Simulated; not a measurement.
# CdTe (F-43m): a sound gap and some common mistakes

A sound PBE run on CdTe (F-43m) is set beside faulty ones.

Main program and level: unnamed code; DFT, PBE, plane waves, PAW.

## Step 1: The structure

It takes space group F-43m (No. 216, cubic). Conventional cell: a = 6.480 Å, b = 6.480 Å, c = 6.480 Å, α = 90.00°, β = 90.00°, γ = 90.00°. Cd has 4 Te at 2.81 Å nearest. Nearest to Te lie 4 Cd at 2.81 Å. Farther neighbours and most contacts between anions are not listed.

As a file:

```cif
data_structure
_symmetry_space_group_name_H-M 'F-43m'
_symmetry_Int_Tables_number 216
_cell_length_a 6.4800
_cell_length_b 6.4800
_cell_length_c 6.4800
_cell_angle_alpha 90.000
_cell_angle_beta 90.000
_cell_angle_gamma 90.000
_cell_volume 272.10
loop_
_atom_site_label
_atom_site_type_symbol
_atom_site_symmetry_multiplicity
_atom_site_Wyckoff_symbol
_atom_site_fract_x
_atom_site_fract_y
_atom_site_fract_z
_atom_site_occupancy
Cd1 Cd 4 a 0.00000 0.00000 0.00000 1
Te1 Te 4 d 0.25000 0.25000 0.75000 1
```

The cell and positions come from the Crystallography Open Database and are kept as given unless a step says otherwise. Spin-orbit coupling is left out unless a step names it. The default PAW set here is soft_1. Its files were made with PBE.

## Step 2: The sound run: PBE bands

Levels along a band path, at the cheap level, show where the edges lie and whether the meshes to come will hold them.

Contents of input.yaml:

```yaml
crystal:
  lattice:
    - [0.0, 3.24, 3.24]
    - [3.24, 0.0, 3.24]
    - [3.24, 3.24, 0.0]
  atoms:
    - { symbol: Cd, position: [0.0, 0.0, 0.0] }
    - { symbol: Te, position: [0.25, 0.25, 0.25] }
kpoints:
  mp_grid: { grid: [6, 6, 6] }
  band_path:
    path:
      - [[0.0, 0.0, 0.0], [-0.5, -0.5, 0.0], [-0.375, -0.375, 0.25]]
      - [[-0.375, 0.0, 0.375], [0.0, 0.0, 0.0], [0.0, 0.0, 0.5], [-0.5, -0.25, 0.25], [-0.5, -0.5, 0.0]]
    npoints: 10
hamiltonian:
  xc: pbe
  pseudopotentials: { kind: paw, paw: { folder: "./paw" } }
scf:
  occupations: { method: fermi_dirac, width: 0.02 }
  n_extra_bands: 4
output:
  eigenvalues: true
  write_density: true
  write_potential: true
  elf: true
  volumetric_format: npy
```

The run is started by

```console
$ dft run input.yaml --threads 3 --pin off --max-ram 92160MiB --backend cuda --events-out ev --progress --plain --runs-dir out --devices 1 --max-vram 13GiB
```

Numbers of over 12 decimals in the logs are rounded to 6 here.

The program printed:

```text
scf.n_extra_bands = 4 over 18 filled bands (N_el = 36.0): the run solves 22 bands
GPUs: using 1 of 1 available (devices: 1).
Engine: dft, x86_64-unknown-linux-gnu
Pseudopotentials: kind: paw
Pseudopotential: Cd, paw, valence charge 20, recommended cutoff 420 eV (normal), <dir>
Pseudopotential: Te, paw, valence charge 16, recommended cutoff 420 eV (normal), <dir>
Functional definition: PBE
  parameter kappa = 0.804
  parameter beta = 0.066725
  exchange = pbe_x(kappa = kappa, mu = beta*pi^2/3)
  correlation = pbe_c(beta = beta)
device memory: the entry about to start is reckoned to put 0.9 GiB on a device that reports 60.1 GiB free (of which the cap on the GPU budget leaves the run 13.0 GiB)
GPU FFT provider: cuFFT
GPU libraries: cuBLAS 13.8.2, cuFFT 12.4.0, cuSOLVER 12.3.4
Crystal: 2 atoms, lattice volume = 68.024 Å³
Basis set: ecut = 420 eV, 1363 PW (Γ)
Bands: 22, of which v1, the nominal top of the filled ones, is band 18 counted from 1 (17 counted from 0)
Symmetry: 24 space group operations
Space group: F-43m (ITA 216), of the structure as read, at distance tolerance 4.1e-5 Å
k-points: 16 of 216 (time reversal used)
Non-local potential: Cd, projectors of the file, l = 0: 3, l = 1: 2, l = 2: 2, l = 3: 1
Non-local potential: Te, projectors of the file, l = 0: 2, l = 1: 2, l = 2: 2, l = 3: 1
PAW form: soft (Blöchl's): semilocal exchange-correlation on the pseudo side does not see the compensation charge
PAW one-centre angular grid: Cd, 590 points (default); XC on 64 Gauss nodes
PAW one-centre angular grid: Te, 590 points (default); XC on 64 Gauss nodes
Initial density: superposition of atomic densities (chi_scale 0.1, normalization cell, long waves kept (reshape's long-wave potential 0.00 eV rms))
Initial wavefunctions: pseudopotential atomic-orbital guess
GPU buffer pool allocated for 32768 grid points (all kernels)
GPU transforms: local potential and band sums: pruned to the plane-wave sphere, on 30×32×32
Functional: x = pbe(κ = 0.804, μ = 0.219515), c = pbe(β = 0.066725)
SCF iter   1: F=—  HF=-15235.488854 eV  |F-HF|=—  |Δ(HF+E_count)|=         —  Δρ=2.12e-2  dr2=2.10e-1  ethr=3.10e-3  ⟨swp⟩=7.4  Hψ=1783  notcnv=0
preconditioner: auto → none  [insulator: Δε(μ)=0.675 eV  Ē_g=11.592 eV  σ=0.020 eV  W_gap=1.00  n_scr=14 (ndim 8)  ℏωp=19.1 eV  f_vac=0.156  D(μ)=0.00/eV (n_scr^D=0)  ε∞_Penn≈3.7]
SCF iter   2: F=—  HF=-15235.463223 eV  |F-HF|=—  |Δ(HF+E_count)|=   2.56e-2  Δρ=8.93e-3  dr2=4.54e-2  ethr=5.84e-4  ⟨swp⟩=4.0  Hψ=889  notcnv=0
SCF iter   3: F=—  HF=-15235.465304 eV  |F-HF|=—  |Δ(HF+E_count)|=   2.08e-3  Δρ=4.38e-3  dr2=8.07e-3  ethr=1.26e-4  ⟨swp⟩=3.0  Hψ=578  notcnv=0
SCF iter   4: F=—  HF=-15235.466284 eV  |F-HF|=—  |Δ(HF+E_count)|=   9.80e-4  Δρ=5.57e-4  dr2=7.90e-5  ethr=2.24e-5  ⟨swp⟩=2.0  Hψ=672  notcnv=0
SCF iter   5: F=—  HF=-15235.467134 eV  |F-HF|=—  |Δ(HF+E_count)|=   8.50e-4  Δρ=1.13e-4  dr2=5.78e-6  ethr=2.19e-7  ⟨swp⟩=2.9  Hψ=658  notcnv=0
SCF iter   6: F=—  HF=-15235.467136 eV  |F-HF|=—  |Δ(HF+E_count)|=   1.21e-6  Δρ=3.01e-5  dr2=4.85e-7  ethr=1.61e-8  ⟨swp⟩=2.0  Hψ=580  notcnv=0
SCF iter   7: F=-15235.467136 eV  HF=-15235.467136 eV  |F-HF|=1.59e-8  |Δ(HF+E_count)|=   4.53e-8  Δρ=3.66e-6  dr2=8.42e-9  ethr=2.78e-10  ⟨swp⟩=5.0  Hψ=1311  notcnv=0
SCF 1 converged in 7 iterations: F = -15235.467136 eV  dr2 = 8.42e-9
[...]
device memory: the entry about to start is reckoned to put 1.4 GiB on a device that reports 61.1 GiB free (of which the cap on the GPU budget leaves the run 13.0 GiB)
NSCF: frozen V_eff on 62 k-points, pencils in batches of 32, up to order 100
SCF converged after 7 iterations
Free energy (F): -15235.467136 eV
Harris-Foulkes:  -15235.467136 eV  (|F-HF|=1.59e-8)
Internal energy: -15235.467136 eV  (E = F + TS)
E sigma→0 (E₀):  -15235.467136 eV
Fermi energy:    7.857116 eV
--- Per-component energies (eV) ---
  E_band       = -789.880258
  E_kinetic    = 613.183141
  E_local      = -5808.770180  (includes V_loc(G=0)·N_el)
  E_nonlocal   = 186.526598
  E_hartree    = 2736.515601
  E_xc         = -278.895471
  E_vxc        = -297.905830  (∫ρ·V_xc dr)
  E_paw        = -8772.002933  (= ΣΔE_a)
  E_vpaw       = -955.943558  (= ΣTr[D̂ρ^β])
  E_aug_tail   = 0.000394  (compensation charges beyond the density's cutoff)
  E_ewald      = -3912.024287
  E_smearing   = -0.000000  (= −TS)
  E_closure    = 0.000000  (closes the sum)
  Σ components = -15235.467136   (vs F -15235.467136, Δ=0.00e0)
--- Band table (eV; the first three rows and the last of 16) ---
  k-point 0: bands = [... 14 lower, -0.5605, 7.4608, 7.4608, 7.4608, 8.2315, 12.0777, 12.0777, 12.0777]
  k-point 1: bands = [... 14 lower, -0.5616, 5.7263, 7.2331, 7.2331, 9.3199, 12.1928, 12.4162, 12.4162]
  k-point 2: bands = [... 14 lower, -0.4578, 3.8833, 6.8520, 6.8520, 9.3927, 12.7029, 12.7029, 13.7219]
  k-point 15: bands = [... 14 lower, -0.0069, 3.2455, 5.2505, 5.3428, 11.1786, 11.2574, 14.1561, 14.4546]
```

Wall time 17 s (1 × NVIDIA H100 80GB HBM3 (shared by 6 runs) with 3 threads of AMD EPYC 7R13 (Zen 3), shared host); peak memory 0.95 GiB; 3.1 s of CPU time.

The column dr2 measures how far the density is from self-consistency, as an energy; F and HF (Harris–Foulkes) agree once it is small.

This step gave:

| Property | Result |
| --- | --- |
| filled bands | 18 |
| gap | 0.7707 eV |
| valence top at | Γ |
| conduction bottom at | Γ |
| least direct gap | 0.7707 eV |

The gap is direct, at Γ.

## Step 3: Faulty input 1

input.yaml, the sections that differ from step 2:

```yaml
kpoints:
  mp_grid: { grid: [6, 6, 6] }
  band_path:
    path:
      - [0.0, 0.0, 0.0]
      - [-0.5, -0.5, 0.0]
      - [-0.375, -0.375, 0.25]
      - [-0.375, 0.0, 0.375]
      - [0.0, 0.0, 0.5]
      - [-0.5, -0.25, 0.25]
    npoints: 1
scf:
  occupations: { method: fermi_dirac, width: 1.5 }
  n_extra_bands: 12
output:
  eigenvalues: true
# crystal, hamiltonian: as in step 2
```

The program printed:

```text
[...]
GPUs: using 1 of 1 available (devices: 1).
[...]
GPU FFT provider: cuFFT
GPU libraries: cuBLAS 13.8.2, cuFFT 12.4.0, cuSOLVER 12.3.4
Crystal: 2 atoms, lattice volume = 68.024 Å³
Basis set: ecut = 420 eV, 1363 PW (Γ)
Bands: 30, of which v1, the nominal top of the filled ones, is band 18 counted from 1 (17 counted from 0)
[... 1 set-up line left out ...]
[...]
k-points: 16 of 216 (time reversal used)
[...]
GPU buffer pool allocated for 32768 grid points (all kernels)
[...]
SCF iter   1: F=—  HF=-15238.161373 eV  |F-HF|=—  |Δ(HF+E_count)|=         —  Δρ=1.85e-2  dr2=2.68e-1  ethr=3.10e-3  ⟨swp⟩=8.9  Hψ=2546  notcnv=0
[...]
SCF iter   7: F=-15238.084999 eV  HF=-15238.084999 eV  |F-HF|=1.49e-8  |Δ(HF+E_count)|=   5.69e-7  Δρ=3.05e-6  dr2=6.97e-9  ethr=2.78e-10  ⟨swp⟩=7.2  Hψ=2075  notcnv=0
SCF 1 converged in 7 iterations: F = -15238.084999 eV  dr2 = 6.97e-9
[...]
NSCF: frozen V_eff on 6 k-points
SCF converged after 7 iterations
Free energy (F): -15238.084999 eV
[...]
Internal energy: -15231.055972 eV  (E = F + TS)
E sigma→0 (E₀):  -15234.570486 eV
Entropy (-TS):   -7.029027 eV (-3514.513 meV/atom)
Fermi energy:    8.290690 eV
[...]
--- Band table (eV; the first three rows and the last of 16) ---
  k-point 0: bands = [... 14 lower, -0.6150, 7.1820, 7.1820, 7.1820, 8.0617, 11.9917, 11.9917, 11.9917, ... 8 higher]
  k-point 1: bands = [... 14 lower, -0.6163, 5.5114, 6.9643, 6.9643, 9.1406, 12.0301, 12.3226, 12.3226, ... 8 higher]
  k-point 2: bands = [... 14 lower, -0.5400, 3.7001, 6.5955, 6.5955, 9.2514, 12.6062, 12.6062, 13.4774, ... 8 higher]
  k-point 15: bands = [... 14 lower, -0.1118, 3.0883, 5.0367, 5.1300, 11.0147, 11.1026, 14.0175, 14.2691, ... 8 higher]
```

The job ended after 11 s (1 × NVIDIA H100 80GB HBM3 (shared by 6 runs) with 3 threads; peak memory 0.95 GiB; 2.6 s of CPU time).

It printed:

```
Fermi energy     : 8.291 eV
gap              : 0.8797 eV
least direct gap : 0.8797 eV
```

Question: What is the fault?

The run ended normally, though the input holds a fault or crude settings.

The fault: smearing of electronvolts. Such a width moves electrons across the gap and changes the density. The gap by band count reads 0.88 eV against 0.77 eV.

## Step 4: Faulty input 2

Edit input.yaml of step 3 so:

```diff
@@ -23,5 +23,7 @@
 scf:
-  occupations: { method: fermi_dirac, width: 1.5 }
-  n_extra_bands: 12
+  occupations: { method: fermi_dirac, width: 0.05 }
+  n_extra_bands: 4
+  max_iter: 60
 output:
   eigenvalues: true
+total_charge: 2
```

The program printed:

```text
[...]
GPUs: using 1 of 1 available (devices: 1).
[...]
GPU FFT provider: cuFFT
GPU libraries: cuBLAS 13.8.2, cuFFT 12.4.0, cuSOLVER 12.3.4
Crystal: 2 atoms, lattice volume = 68.024 Å³
Basis set: ecut = 420 eV, 1363 PW (Γ)
Bands: 21, of which v1, the nominal top of the filled ones, is band 17 counted from 1 (16 counted from 0)
[... 1 set-up line left out ...]
[...]
k-points: 16 of 216 (time reversal used)
[...]
GPU buffer pool allocated for 32768 grid points (all kernels)
[...]
SCF iter   1: F=—  HF=-15261.222150 eV  |F-HF|=—  |Δ(HF+E_count)|=         —  Δρ=2.08e-1  dr2=2.82e1  ethr=3.10e-3  ⟨swp⟩=8.1  Hψ=1865  notcnv=0
[...]
SCF iter  11: F=-15248.186575 eV  HF=-15248.186575 eV  |F-HF|=1.13e-8  |Δ(HF+E_count)|=   6.45e-9  Δρ=5.04e-6  dr2=1.67e-8  ethr=2.94e-10  ⟨swp⟩=5.3  Hψ=1345  notcnv=0
SCF 1 converged in 11 iterations: F = -15248.186575 eV  dr2 = 1.67e-8
[...]
SCF converged after 11 iterations
Free energy (F): -15248.186575 eV
[...]
Internal energy: -15248.166979 eV  (E = F + TS)
E sigma→0 (E₀):  -15248.176777 eV
Entropy (-TS):   -0.019596 eV (-9.798 meV/atom)
Fermi energy:    5.685284 eV
[...]
--- Band table (eV; the first three rows and the last of 16) ---
  k-point 0: bands = [... 13 lower, -0.6259, -0.6259, 6.8428, 6.8428, 6.8428, 8.4756, 12.5300, 12.5300]
  k-point 1: bands = [... 13 lower, -0.6269, -0.6269, 5.4726, 6.6637, 6.6637, 9.4002, 12.6767, 12.8381]
  k-point 2: bands = [... 13 lower, -0.6249, -0.5838, 3.8178, 6.3470, 6.3470, 9.6744, 13.1966, 13.1966]
  k-point 15: bands = [... 13 lower, -0.6148, -0.2181, 3.1799, 5.0863, 5.1752, 11.2319, 12.0985, 14.6812]
```

The job ended after 14 s (1 × NVIDIA H100 80GB HBM3 (shared by 6 runs) with 3 threads; peak memory 0.92 GiB; 3.2 s of CPU time).

It printed:

```
Fermi energy     : 5.685 eV
gap              : -1.713 eV
least direct gap : 0 eV
```

Q: What is wrong here?

The run ended normally, though the input holds a fault or crude settings.

The fault: a charged cell. The added or removed charge fills or empties states, and the cell is no longer the neutral crystal; it is another system. The gap by band count reads -1.71 eV (the bands overlap) against 0.77 eV.

## Step 5: Faulty input 3

Edit input.yaml of step 4 so:

```diff
@@ -23,7 +23,6 @@
 scf:
-  occupations: { method: fermi_dirac, width: 0.05 }
+  occupations: { method: fixed }
   n_extra_bands: 4
-  max_iter: 60
+  max_iter: 2
 output:
   eigenvalues: true
-total_charge: 2
```

The program printed:

```text
scf.n_extra_bands = 4 over 18 filled bands (N_el = 36.0): the run solves 22 bands
GPUs: using 1 of 1 available (devices: 1).
[... 9 set-up lines left out ...]
device memory: the entry about to start is reckoned to put 0.9 GiB on a device that reports 74.1 GiB free (of which the cap on the GPU budget leaves the run 13.0 GiB)
GPU FFT provider: cuFFT
GPU libraries: cuBLAS 13.8.2, cuFFT 12.4.0, cuSOLVER 12.3.4
Crystal: 2 atoms, lattice volume = 68.024 Å³
Basis set: ecut = 420 eV, 1363 PW (Γ)
Bands: 22, of which v1, the nominal top of the filled ones, is band 18 counted from 1 (17 counted from 0)
[... 2 set-up lines left out ...]
k-points: 16 of 216 (time reversal used)
[... 7 set-up lines left out ...]
GPU buffer pool allocated for 32768 grid points (all kernels)
GPU transforms: local potential and band sums: pruned to the plane-wave sphere, on 30×32×32
[... 1 set-up line left out ...]
iter 1 solved again at ethr=5.84e-4 eV; its pass at ethr=3.10e-3 eV (dr2=2.10e-1 eV) is discarded
SCF iter   1: F=—  HF=-15235.490033 eV  |F-HF|=—  |Δ(HF+E_count)|=         —  Δρ=2.12e-2  dr2=2.12e-1  ethr=5.84e-4  ⟨swp⟩=7.2  Hψ=4041  notcnv=0
preconditioner: auto → none  [insulator: Δε(μ)=0.675 eV  Ē_g=11.592 eV  n_scr=14 (ndim 8)  ℏωp=19.1 eV  f_vac=0.156  ε∞_Penn≈3.7]
SCF iter   2: F=—  HF=-15235.463767 eV  |F-HF|=—  |Δ(HF+E_count)|=   2.63e-2  Δρ=8.82e-3  dr2=4.47e-2  ethr=5.84e-4  ⟨swp⟩=6.9  Hψ=2482  notcnv=0
Error: did not converge after 2 iterations: dr2 = 4.47e-2 (threshold 1.00e-7), under the density mixer `msr1`, which `scf.mixing.algorithm: auto` chose by the deck's other keys (type `scf.mixing.algorithm: msr1` to keep it); at k-index 0, counted from 0 in this SCF's own list of k-points, the highest band that the last eigensolve's fill by count filled, 7.414339 eV, and the lowest that it left empty, 8.181725 eV, lay [...]
```

Run time: 16 s. Hardware: 1 × NVIDIA H100 80GB HBM3 (shared by 6 runs) with 3 threads; peak memory 0.89 GiB.

Question: What is the fault?

The run stopped without converging, so none of its numbers is a property of the system.

The program's message: “Error: did not converge after 2 iterations: dr2 = 4.47e-2 (threshold 1.00e-7), under the density mixer `msr1`, which `scf.mixing.algorithm: auto` chose by the deck's other keys (type `scf.mixing.algor …”

The fault: too few SCF iterations. The loop ends before the density is self-consistent.

## Step 6: Faulty input 4

input.yaml, the sections that differ from step 5:

```yaml
kpoints:
  mp_grid: { grid: [6, 6, 6] }
scf:
  occupations: { method: fixed }
  n_extra_bands: 4
basis:
  ENCUT: 500
# crystal, hamiltonian, output: as in step 5
```

The program printed:

```text
Error: YAML parse error: error: line 20 column 3: unknown field `ENCUT`, expected one of ecutwfc, ecutrho_ratio, smooth_cutoff_half_width, xc_grid, low_memory, fft_grid_basis, precision, gaussian, splines
  --> <input>:20:3
   |
18 |   eigenvalues: true
19 | basis:
20 |   ENCUT: 500
   |   ^ unknown field `ENCUT`, expected one of ecutwfc, ecutrho_ratio, smooth_cutoff_half_width, xc_grid, low_memory, fft_grid_basis, precision, gaussian, splines
21 | checkpoint: { write: ck, compress: false, write_wavefunctions: fals…
   |
```

Run time: 0.04 s. Hardware: 3 threads; peak memory 0.028 GiB.

Question: What is wrong here?

The run ended with an error.

The program's message: “Error: YAML parse error: error: line 20 column 3: unknown field `ENCUT`, expected one of ecutwfc, ecutrho_ratio, smooth_cutoff_half_width, xc_grid, low_memory, fft_grid_basis, precision, gaussian, spl …”

The fault: a key or word of another program. The word belongs to another program; here the wavefunction cutoff is basis.ecutwfc, the mesh kpoints.mp_grid and the screened hybrid hse06.

## Step 7: Results

| Item | Value |
| --- | --- |
| sound run | gap 0.77 eV |
| smearing of electronvolts | converged, gap 0.88 eV |
| a charged cell | converged, gap -1.71 eV |
| too few SCF iterations | not converged |
| a key or word of another program | refused |

2 of the 4 faulty inputs ran to the end and printed a gap: a normal exit is no proof of a sound input, and warnings, forces and pressure in the log are worth a look.

[Paths, hosts, dates, memory and timing lines, banners, echoed tables and standing remarks are left out of the program output.]

[Logs are printed without paths, hosts, clocks, repeated set-up lines and the standing remarks that a program may print on its own settings, such as how far it seeks lower states.]

[Runs of the session that timed out or met a known fault of the program may be left out.]

[Cells called generated may have been cut or substituted from an entry of the Crystallography Open Database or the Materials Project.]

[Hosts, paths, dates, database ids (printed as entryN), source tags and the programs' standing remarks are cut or masked in the printed files.]
